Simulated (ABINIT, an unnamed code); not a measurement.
# A GW chain in ABINIT: GaP (P6_3mc), part 2 of 3

Wanted: ground state, empty states, screening and self-energy for GaP (P6_3mc).

ABINIT 10.8.3; LDA and many-body steps on it, plane waves. Known limits of the many-body steps: not at the basis limit; no spin-orbit coupling; coarse k mesh.

So far. Step 2 (Ground state): The gap is direct, at Γ.

### Step 3. Bands along the symmetry lines

Level of this step: DFT, LDA, plane waves, norm-conserving pseudopotentials (ABINIT).

The cheap functional maps the bands first; the places of the edges decide which points the dearer methods must see.

run.abi

```
acell 3*1.0 Angstrom
rprim 
  3.841718884622 -0.000000000005 0.000000000000
  -1.920859442307 3.327026148284 0.000000000000
  0.000000000000 0.000000000000 6.332932730000
ntypat 2
znucl 31 15
natom 4
typat 1 1 2 2
xred 
  0.666666666667 0.333333333333 0.500054490000
  0.333333333333 0.666666666667 0.000054490000
  0.666666666667 0.333333333333 0.873945510000
  0.333333333333 0.666666666667 0.373945510000
pp_dirpath "pseudos"
pseudos "Ga.upf, P.upf"
ecut 45
iscf -2
irdden 1
kptopt 0
nkpt 75
kpt 
  0.00000000 0.00000000 0.00000000
  0.06250000 0.00000000 0.00000000
  0.12500000 0.00000000 0.00000000
  0.18750000 0.00000000 0.00000000
  0.25000000 0.00000000 0.00000000
  0.31250000 0.00000000 0.00000000
  0.37500000 0.00000000 0.00000000
  0.43750000 0.00000000 0.00000000
  0.50000000 0.00000000 0.00000000
  0.47916667 0.04166667 0.00000000
  0.45833333 0.08333333 0.00000000
  0.43750000 0.12500000 0.00000000
  0.41666666 0.16666666 0.00000000
  0.39583333 0.20833333 0.00000000
  0.37500000 0.25000000 0.00000000
  0.35416666 0.29166666 0.00000000
  0.33333333 0.33333333 0.00000000
  0.29166666 0.29166666 0.00000000
  0.25000000 0.25000000 0.00000000
  0.20833333 0.20833333 0.00000000
  0.16666666 0.16666666 0.00000000
  0.12500000 0.12500000 0.00000000
  0.08333333 0.08333333 0.00000000
  0.04166667 0.04166667 0.00000000
  0.00000000 0.00000000 0.00000000
  0.00000000 0.00000000 0.06250000
  0.00000000 0.00000000 0.12500000
  0.00000000 0.00000000 0.18750000
  0.00000000 0.00000000 0.25000000
  0.00000000 0.00000000 0.31250000
  0.00000000 0.00000000 0.37500000
  0.00000000 0.00000000 0.43750000
  0.00000000 0.00000000 0.50000000
  0.06250000 0.00000000 0.50000000
  0.12500000 0.00000000 0.50000000
  0.18750000 0.00000000 0.50000000
  0.25000000 0.00000000 0.50000000
  0.31250000 0.00000000 0.50000000
  0.37500000 0.00000000 0.50000000
  0.43750000 0.00000000 0.50000000
  0.50000000 0.00000000 0.50000000
  0.47916667 0.04166667 0.50000000
  0.45833333 0.08333333 0.50000000
  0.43750000 0.12500000 0.50000000
  0.41666666 0.16666666 0.50000000
  0.39583333 0.20833333 0.50000000
  0.37500000 0.25000000 0.50000000
  0.35416666 0.29166666 0.50000000
  0.33333333 0.33333333 0.50000000
  0.29166666 0.29166666 0.50000000
  0.25000000 0.25000000 0.50000000
  0.20833333 0.20833333 0.50000000
  0.16666666 0.16666666 0.50000000
  0.12500000 0.12500000 0.50000000
  0.08333333 0.08333333 0.50000000
  0.04166667 0.04166667 0.50000000
  0.00000000 0.00000000 0.50000000
  0.50000000 0.00000000 0.50000000
  0.50000000 0.00000000 0.43750000
  0.50000000 0.00000000 0.37500000
  0.50000000 0.00000000 0.31250000
  0.50000000 0.00000000 0.25000000
  0.50000000 0.00000000 0.18750000
  0.50000000 0.00000000 0.12500000
  0.50000000 0.00000000 0.06250000
  0.50000000 0.00000000 0.00000000
  0.33333333 0.33333333 0.50000000
  0.33333333 0.33333333 0.43750000
  0.33333333 0.33333333 0.37500000
  0.33333333 0.33333333 0.31250000
  0.33333333 0.33333333 0.25000000
  0.33333333 0.33333333 0.18750000
  0.33333333 0.33333333 0.12500000
  0.33333333 0.33333333 0.06250000
  0.33333333 0.33333333 0.00000000
istwfk *1
nband 33
nbdbuf 2
tolwfr 1e-08
nstep 40
prtwf 0
prtvol 0
indata_prefix "in"
outdata_prefix "out"
tmpdata_prefix "tmp"
```

Command:

```sh
OMP_NUM_THREADS=1 mpirun -n 8 abinit run.abi > log
```

Numbers of over 12 decimals in the logs are rounded to 6 here.

The log of the run:

```text
.Version 10.8.3 of ABINIT. v10.8.2 released Aug 2026.

 Symmetries : space group P6_3 m c (#186); Bravais hP (primitive hexag.)
[... echo of the input left out ...]
== DATASET  1 ==================================================================
-   mpi_nproc: 8, omp_nthreads: 1 (-1 if OMP is not activated)

--- !DatasetInfo
iteration_state: {dtset: 1, }
dimensions: {natom: 4, nkpt: 75, mband: 33, nsppol: 1, nspinor: 1, nspden: 1, mpw: 7911, }
cutoff_energies: {ecut:  45.0, pawecutdg:  -1.0, }
electrons: {nelect:   5.20000000E+01, charge:   0.00000000E+00, occopt:   1.00000000E+00, tsmear:   1.00000000E-02, }

 Real(R)+Recip(G) space primitive vectors, cartesian coordinates (Bohr,Bohr^-1):
 R(1)=  7.2597965  0.0000000  0.0000000  G(1)=  0.1377449  0.0795271  0.0000000
 R(2)= -3.6298983  6.2871682  0.0000000  G(2)=  0.0000000  0.1590541  0.0000000
 R(3)=  0.0000000  0.0000000 11.9675084  G(3)=  0.0000000  0.0000000  0.0835596
 Unit cell volume ucvol=  5.4623972E+02 bohr^3
 Angles (23,13,12)=  9.00000000E+01  9.00000000E+01  1.20000000E+02 degrees

 getcut: wavevector=  0.0000  0.0000  0.0000  ngfft=  45  45  75
         ecut(hartree)=     45.000   => boxcut(ratio)=   2.00704

--- Pseudopotential description ------------------------------------------------
- Ga Generated using ONCVPSP code by D. R. Hamann
- 31.00000  21.00000  180309                  znucl, zion, pspdat
12 -1012 2 -1 1858                            pspcod,pspxc,lmax,lloc,mmax
     nproj     2     2     2
  pspatm : epsatm=   21.89818218
         --- l  ekb(1:nproj) -->
             0    4.942386   -1.222782
             1   -5.724586   -1.365263
             2  -10.663097   -3.851155
 pspatm: atomic psp has been read  and splines computed

- P Generated using ONCVPSP code by D. R. Hamann
- 15.00000   5.00000  180309                  znucl, zion, pspdat
12 -1012 2 -1 1298                            pspcod,pspxc,lmax,lloc,mmax
     nproj     2     2     2
  pspatm : epsatm=    7.03163270
         --- l  ekb(1:nproj) -->
[...]
pspatm: atomic psp has been read  and splines computed

--------------------------------------------------------------------------------

================================================================================
 prteigrs : about to open file out_EIG
 Non-SCF case, kpt    1 (  0.00000  0.00000  0.00000), residuals and eigenvalues=
  3.25E-09  5.51E-09  3.92E-09  5.07E-09  2.17E-09  4.45E-09  1.58E-09  3.31E-09
  6.84E-09  8.01E-09  7.22E-09  9.75E-09  3.01E-09  8.00E-09  9.32E-09  8.19E-09
  3.76E-09  3.63E-09  9.34E-09  4.97E-09  6.63E-09  3.12E-09  9.27E-09  3.77E-09
[...]
2.29E-07
 -5.0602E+00 -5.0602E+00 -3.2649E+00 -3.2649E+00 -3.2648E+00 -3.2648E+00
 -3.2648E+00 -3.2648E+00 -3.5645E-01 -3.5352E-01 -3.5338E-01 -3.5338E-01
 -3.5287E-01 -3.5287E-01 -3.5042E-01 -3.5042E-01 -3.4976E-01 -3.4976E-01
[...]
1.12E-06
[...]
Non-SCF case, kpt   74 (  0.33333  0.33333  0.06250), residuals and eigenvalues=
[...]
Non-SCF case, kpt   75 (  0.33333  0.33333  0.00000), residuals and eigenvalues=
[...]
-1.7363E-01 -1.7363E-01 -3.8493E-02 -3.8493E-02  1.5784E-02  7.3988E-02
  7.3988E-02  8.3311E-02  2.6618E-01  3.6928E-01  3.6928E-01  4.3537E-01
[...]
--- !ResultsGS
iteration_state: {dtset: 1, }
comment   : Summary of ground state results
lattice_vectors:
- [  7.2597965,  -0.0000000,   0.0000000, ]
- [ -3.6298983,   6.2871682,   0.0000000, ]
- [  0.0000000,   0.0000000,  11.9675084, ]
lattice_lengths: [   7.25980,    7.25980,   11.96751, ]
lattice_angles: [ 90.000,  90.000, 120.000, ] # degrees, (23, 13, 12)
lattice_volume:   5.4623972E+02
convergence: {deltae:  0.000E+00, res2:  0.000E+00, residm:  9.998E-09, diffor:  0.000E+00, }
etotal    :  -5.09847610E+02
entropy   :   0.00000000E+00
fermie    :   1.90282554E-01
cartesian_stress_tensor: null
pressure_GPa: null
xred      :
- [  6.6667E-01,   3.3333E-01,   5.0005E-01, Ga]
- [  3.3333E-01,   6.6667E-01,   5.4490E-05, Ga]
- [  6.6667E-01,   3.3333E-01,   8.7395E-01,  P]
- [  3.3333E-01,   6.6667E-01,   3.7395E-01,  P]
cartesian_forces: null
force_length_stats: {min: null, max: null, mean: null, }

 Integrated electronic density in atomic spheres:
 ------------------------------------------------
 Atom  Sphere_radius  Integrated_density
[...]
================================================================================

 ----iterations are completed or convergence reached----

 Mean square residual over all n,k,spin=   52.131E-10; max=  99.977E-10
 reduced coordinates (array xred) for    4 atoms
[...]
0.666666666667      0.333333333333      0.873945510000
       0.333333333333      0.666666666667      0.373945510000

 cartesian coordinates (angstrom) at end:
    1      1.920859     1.109009     3.166811
    2      2.67e-12     2.218017     0.000345082
    3      1.920859     1.109009     5.534638
    4      2.67e-12     2.218017     2.368172
 length scales=  1.889726125908  1.889726125908  1.889726125908 bohr
              =  1.000000000000  1.000000000000  1.000000000000 angstroms
 prteigrs : about to open file out_EIG
 Eigenvalues (hartree) for nkpt=  75  k points:
 kpt#   1, nband= 33, wtk=  1.00000, kpt=  0.0000  0.0000  0.0000 (reduced coord)
[...]
kpt#   2, nband= 33, wtk=  1.00000, kpt=  0.0625  0.0000  0.0000 (reduced coord)
[...]
kpt#   3, nband= 33, wtk=  1.00000, kpt=  0.1250  0.0000  0.0000 (reduced coord)
[...]
kpt#  74, nband= 33, wtk=  1.00000, kpt=  0.3333  0.3333  0.0625 (reduced coord)
[...]
0.46604
 kpt#  75, nband= 33, wtk=  1.00000, kpt=  0.3333  0.3333  0.0000 (reduced coord)
[...]
-0.35041   -0.34979   -0.17363   -0.17363   -0.03849   -0.03849    0.01578    0.07399
   0.07399    0.08331    0.26618    0.36928    0.36928    0.43537    0.44014    0.44014
   0.45378

== END DATASET(S) ==============================================================
================================================================================

 -outvars: echo values of variables after computation  --------
            nband          33
             nkpt          75
          spgroup         186
 [... the other variables as echoed above ...]

 Calculation completed.
```

Hardware: 8 MPI ranks of Arm Neoverse N1, shared host.

This step gave:

| Item | Value |
| --- | --- |
| gap | 1.189 eV |
| k of the valence top | 0, 0, 0 |
| k of the conduction bottom | 0, 0, 0 |
| least direct gap | 1.189 eV |

The gap is 1.189 eV, as in the run before at this level.

Electronic bands along the path, in eV, zero at the top of the highest filled band:

| point | band 23 | band 24 | band 25 | band 26 | band 27 | band 28 | band 29 | band 30 |
| --- | --- | --- | --- | --- | --- | --- | --- | --- |
| Γ | -1.26 | -0.19 | 0.00 | 0.00 | 1.19 | 1.61 | 3.55 | 3.55 |
| halfway | -3.21 | -2.16 | -1.07 | -0.68 | 1.87 | 2.90 | 4.19 | 4.50 |
| M | -4.25 | -2.78 | -2.52 | -1.22 | 1.37 | 2.72 | 3.68 | 4.55 |
| halfway | -4.29 | -3.50 | -2.64 | -2.21 | 2.67 | 3.05 | 4.01 | 5.33 |
| K | -4.75 | -3.16 | -3.16 | -2.91 | 2.07 | 4.87 | 4.87 | 6.67 |
| halfway | -3.70 | -2.88 | -1.31 | -1.22 | 3.14 | 3.17 | 3.89 | 4.10 |
| Γ | -1.26 | -0.19 | 0.00 | 0.00 | 1.19 | 1.61 | 3.55 | 3.55 |
| halfway | -1.11 | -1.11 | -0.23 | -0.23 | 1.39 | 2.51 | 3.76 | 3.76 |
| A | -0.71 | -0.71 | -0.71 | -0.71 | 1.96 | 1.96 | 4.33 | 4.33 |
| halfway | -2.49 | -2.49 | -1.54 | -1.54 | 2.30 | 2.30 | 4.29 | 4.29 |
| L | -2.21 | -2.21 | -2.13 | -2.13 | 1.52 | 1.52 | 2.92 | 2.92 |
| halfway | -3.31 | -3.31 | -1.89 | -1.89 | 2.16 | 2.16 | 3.98 | 3.98 |
| H | -4.02 | -4.02 | -1.76 | -1.76 | 2.34 | 2.34 | 4.67 | 4.67 |
| halfway | -2.42 | -2.42 | -2.22 | -2.22 | 3.05 | 3.05 | 4.26 | 4.26 |
| A | -0.71 | -0.71 | -0.71 | -0.71 | 1.96 | 1.96 | 4.33 | 4.33 |
| jump to L | -2.21 | -2.21 | -2.13 | -2.13 | 1.52 | 1.52 | 2.92 | 2.92 |
| halfway | -3.54 | -2.60 | -2.01 | -1.53 | 1.55 | 1.63 | 3.66 | 4.28 |
| M | -4.25 | -2.78 | -2.52 | -1.22 | 1.37 | 2.72 | 3.68 | 4.55 |
| jump to H | -4.02 | -4.02 | -1.76 | -1.76 | 2.34 | 2.34 | 4.67 | 4.67 |
| halfway | -4.56 | -3.31 | -2.51 | -2.51 | 2.85 | 3.51 | 3.51 | 6.23 |
| K | -4.75 | -3.16 | -3.16 | -2.91 | 2.07 | 4.87 | 4.87 | 6.67 |

### Step 4. Empty states on the mesh, 3×3×2 mesh, 599 bands

The sums over transitions need many empty states on a uniform mesh; this step solves for them.

run.abi

```
acell 3*1.0 Angstrom
rprim 
  3.841718884622 -0.000000000005 0.000000000000
  -1.920859442307 3.327026148284 0.000000000000
  0.000000000000 0.000000000000 6.332932730000
ntypat 2
znucl 31 15
natom 4
typat 1 1 2 2
xred 
  0.666666666667 0.333333333333 0.500054490000
  0.333333333333 0.666666666667 0.000054490000
  0.666666666667 0.333333333333 0.873945510000
  0.333333333333 0.666666666667 0.373945510000
pp_dirpath "pseudos"
pseudos "Ga.upf, P.upf"
ecut 45
ngkpt 3 3 2
nshiftk 1
shiftk 0 0 0
kptopt 1
chksymbreak 0
iscf -2
irdden 1
istwfk *1
nband 599
nbdbuf 54
tolwfr 1e-09
nstep 60
prtvol 0
indata_prefix "in"
outdata_prefix "out"
tmpdata_prefix "tmp"
```

Command:

```sh
OMP_NUM_THREADS=1 mpirun -n 6 abinit run.abi > log
```

The log of the run:

```text
.Version 10.8.3 of ABINIT. v10.8.2 released Aug 2026.

 Symmetries : space group P6_3 m c (#186); Bravais hP (primitive hexag.)
[... echo of the input left out ...]
== DATASET  1 ==================================================================
-   mpi_nproc: 6, omp_nthreads: 1 (-1 if OMP is not activated)

--- !DatasetInfo
iteration_state: {dtset: 1, }
dimensions: {natom: 4, nkpt: 6, mband: 599, nsppol: 1, nspinor: 1, nspden: 1, mpw: 7893, }
cutoff_energies: {ecut:  45.0, pawecutdg:  -1.0, }
electrons: {nelect:   5.20000000E+01, charge:   0.00000000E+00, occopt:   1.00000000E+00, tsmear:   1.00000000E-02, }

 Real(R)+Recip(G) space primitive vectors, cartesian coordinates (Bohr,Bohr^-1):
 R(1)=  7.2597965  0.0000000  0.0000000  G(1)=  0.1377449  0.0795271  0.0000000
 R(2)= -3.6298983  6.2871682  0.0000000  G(2)=  0.0000000  0.1590541  0.0000000
 R(3)=  0.0000000  0.0000000 11.9675084  G(3)=  0.0000000  0.0000000  0.0835596
 Unit cell volume ucvol=  5.4623972E+02 bohr^3
 Angles (23,13,12)=  9.00000000E+01  9.00000000E+01  1.20000000E+02 degrees

 getcut: wavevector=  0.0000  0.0000  0.0000  ngfft=  45  45  75
         ecut(hartree)=     45.000   => boxcut(ratio)=   2.00704

--- Pseudopotential description ------------------------------------------------
- Ga Generated using ONCVPSP code by D. R. Hamann
- 31.00000  21.00000  180309                  znucl, zion, pspdat
12 -1012 2 -1 1858                            pspcod,pspxc,lmax,lloc,mmax
     nproj     2     2     2
  pspatm : epsatm=   21.89818218
         --- l  ekb(1:nproj) -->
             0    4.942386   -1.222782
             1   -5.724586   -1.365263
             2  -10.663097   -3.851155
 pspatm: atomic psp has been read  and splines computed

- P Generated using ONCVPSP code by D. R. Hamann
- 15.00000   5.00000  180309                  znucl, zion, pspdat
12 -1012 2 -1 1298                            pspcod,pspxc,lmax,lloc,mmax
     nproj     2     2     2
  pspatm : epsatm=    7.03163270
         --- l  ekb(1:nproj) -->
[...]
pspatm: atomic psp has been read  and splines computed

--------------------------------------------------------------------------------

================================================================================
 prteigrs : about to open file out_EIG
 Non-SCF case, kpt    1 (  0.00000  0.00000  0.00000), residuals and eigenvalues=
  3.07E-11  2.90E-11  6.48E-11  5.50E-11  6.58E-11  7.32E-11  4.58E-11  7.31E-11
  4.55E-10  2.34E-10  2.14E-10  3.49E-10  3.07E-10  2.24E-10  2.60E-10  2.50E-10
  2.99E-10  3.14E-10  1.80E-10  9.64E-10  8.20E-11  7.83E-11  1.48E-10  1.48E-10
[...]
1.60E-03  2.16E-03  2.35E-03  1.26E-03  2.03E-03  3.18E-03  4.08E-03
 -5.0602E+00 -5.0602E+00 -3.2649E+00 -3.2649E+00 -3.2648E+00 -3.2648E+00
 -3.2648E+00 -3.2648E+00 -3.5645E-01 -3.5352E-01 -3.5338E-01 -3.5338E-01
 -3.5287E-01 -3.5287E-01 -3.5042E-01 -3.5042E-01 -3.4976E-01 -3.4976E-01
[...]
7.4980E+00  7.4986E+00  7.5016E+00  7.5018E+00  7.5396E+00  7.5406E+00
  7.5540E+00  7.5592E+00  7.5613E+00  7.5653E+00  7.5667E+00  7.5699E+00
  7.5765E+00  7.5886E+00  7.5911E+00  7.6009E+00  7.6084E+00
 prteigrs : prtvol=0 or 1, do not print more k-points.

--- !ResultsGS
iteration_state: {dtset: 1, }
comment   : Summary of ground state results
lattice_vectors:
- [  7.2597965,  -0.0000000,   0.0000000, ]
- [ -3.6298983,   6.2871682,   0.0000000, ]
- [  0.0000000,   0.0000000,  11.9675084, ]
lattice_lengths: [   7.25980,    7.25980,   11.96751, ]
lattice_angles: [ 90.000,  90.000, 120.000, ] # degrees, (23, 13, 12)
lattice_volume:   5.4623972E+02
convergence: {deltae:  0.000E+00, res2:  0.000E+00, residm:  9.959E-10, diffor:  0.000E+00, }
etotal    :  -5.09847610E+02
entropy   :   0.00000000E+00
fermie    :   1.90282554E-01
cartesian_stress_tensor: null
pressure_GPa: null
xred      :
- [  6.6667E-01,   3.3333E-01,   5.0005E-01, Ga]
- [  3.3333E-01,   6.6667E-01,   5.4490E-05, Ga]
- [  6.6667E-01,   3.3333E-01,   8.7395E-01,  P]
- [  3.3333E-01,   6.6667E-01,   3.7395E-01,  P]
cartesian_forces: null
force_length_stats: {min: null, max: null, mean: null, }

 Integrated electronic density in atomic spheres:
 ------------------------------------------------
 Atom  Sphere_radius  Integrated_density
[...]
================================================================================

 ----iterations are completed or convergence reached----

 Mean square residual over all n,k,spin=   30.409E-11; max=  99.594E-11
 reduced coordinates (array xred) for    4 atoms
[...]
0.666666666667      0.333333333333      0.873945510000
       0.333333333333      0.666666666667      0.373945510000

 cartesian coordinates (angstrom) at end:
    1      1.920859     1.109009     3.166811
    2      2.67e-12     2.218017     0.000345082
    3      1.920859     1.109009     5.534638
    4      2.67e-12     2.218017     2.368172
 length scales=  1.889726125908  1.889726125908  1.889726125908 bohr
              =  1.000000000000  1.000000000000  1.000000000000 angstroms
 prteigrs : about to open file out_EIG
 Eigenvalues (hartree) for nkpt=   6  k points:
 kpt#   1, nband=599, wtk=  0.05556, kpt=  0.0000  0.0000  0.0000 (reduced coord)
[...]
7.41345    7.47438    7.47458    7.47932    7.47961    7.49501    7.49804    7.49862
   7.50161    7.50181    7.53958    7.54064    7.55404    7.55918    7.56133    7.56534
   7.56665    7.56989    7.57646    7.58856    7.59107    7.60091    7.60842
 prteigrs : prtvol=0 or 1, do not print more k-points.

== END DATASET(S) ==============================================================
================================================================================

 -outvars: echo values of variables after computation  --------
            nband         599
             nkpt           6
          spgroup         186
 [... the other variables as echoed above ...]

 Calculation completed.
```

This step gave:

| Quantity | Value |
| --- | --- |
| gap | 1.189 eV |
| k of the valence top | 0, 0, 0 |
| k of the conduction bottom | 0, 0, 0 |
| least direct gap | 1.189 eV |
| k points computed | 6 |
| lowest point of the top converged band, above the valence top | 182.9732 eV |

On this mesh the gap is 1.189 eV.

(Continued in part 3 of 3.)

[Paths, hosts, dates, memory and timing lines, banners, echoed tables and standing remarks are left out of the program output.]

[Logs are printed without paths, hosts, clocks, repeated set-up lines and the standing remarks that a program may print on its own settings, such as how far it seeks lower states.]

[Runs of the session that timed out or met a known fault of the program may be left out.]

[Hosts, paths, dates, database ids (printed as entryN), source tags and the programs' standing remarks are cut or masked in the printed files.]

[G0W0 gaps are taken among the corrected bands and points alone; a level outside them can change the order at an edge.]

[Where the unnamed code stands beside ABINIT at settings called matched, ABINIT's density can come from a denser mesh and the files from another edition; pairs whose starting gaps differed by over 0.03 eV were left out, so agreement reads better than it is.]
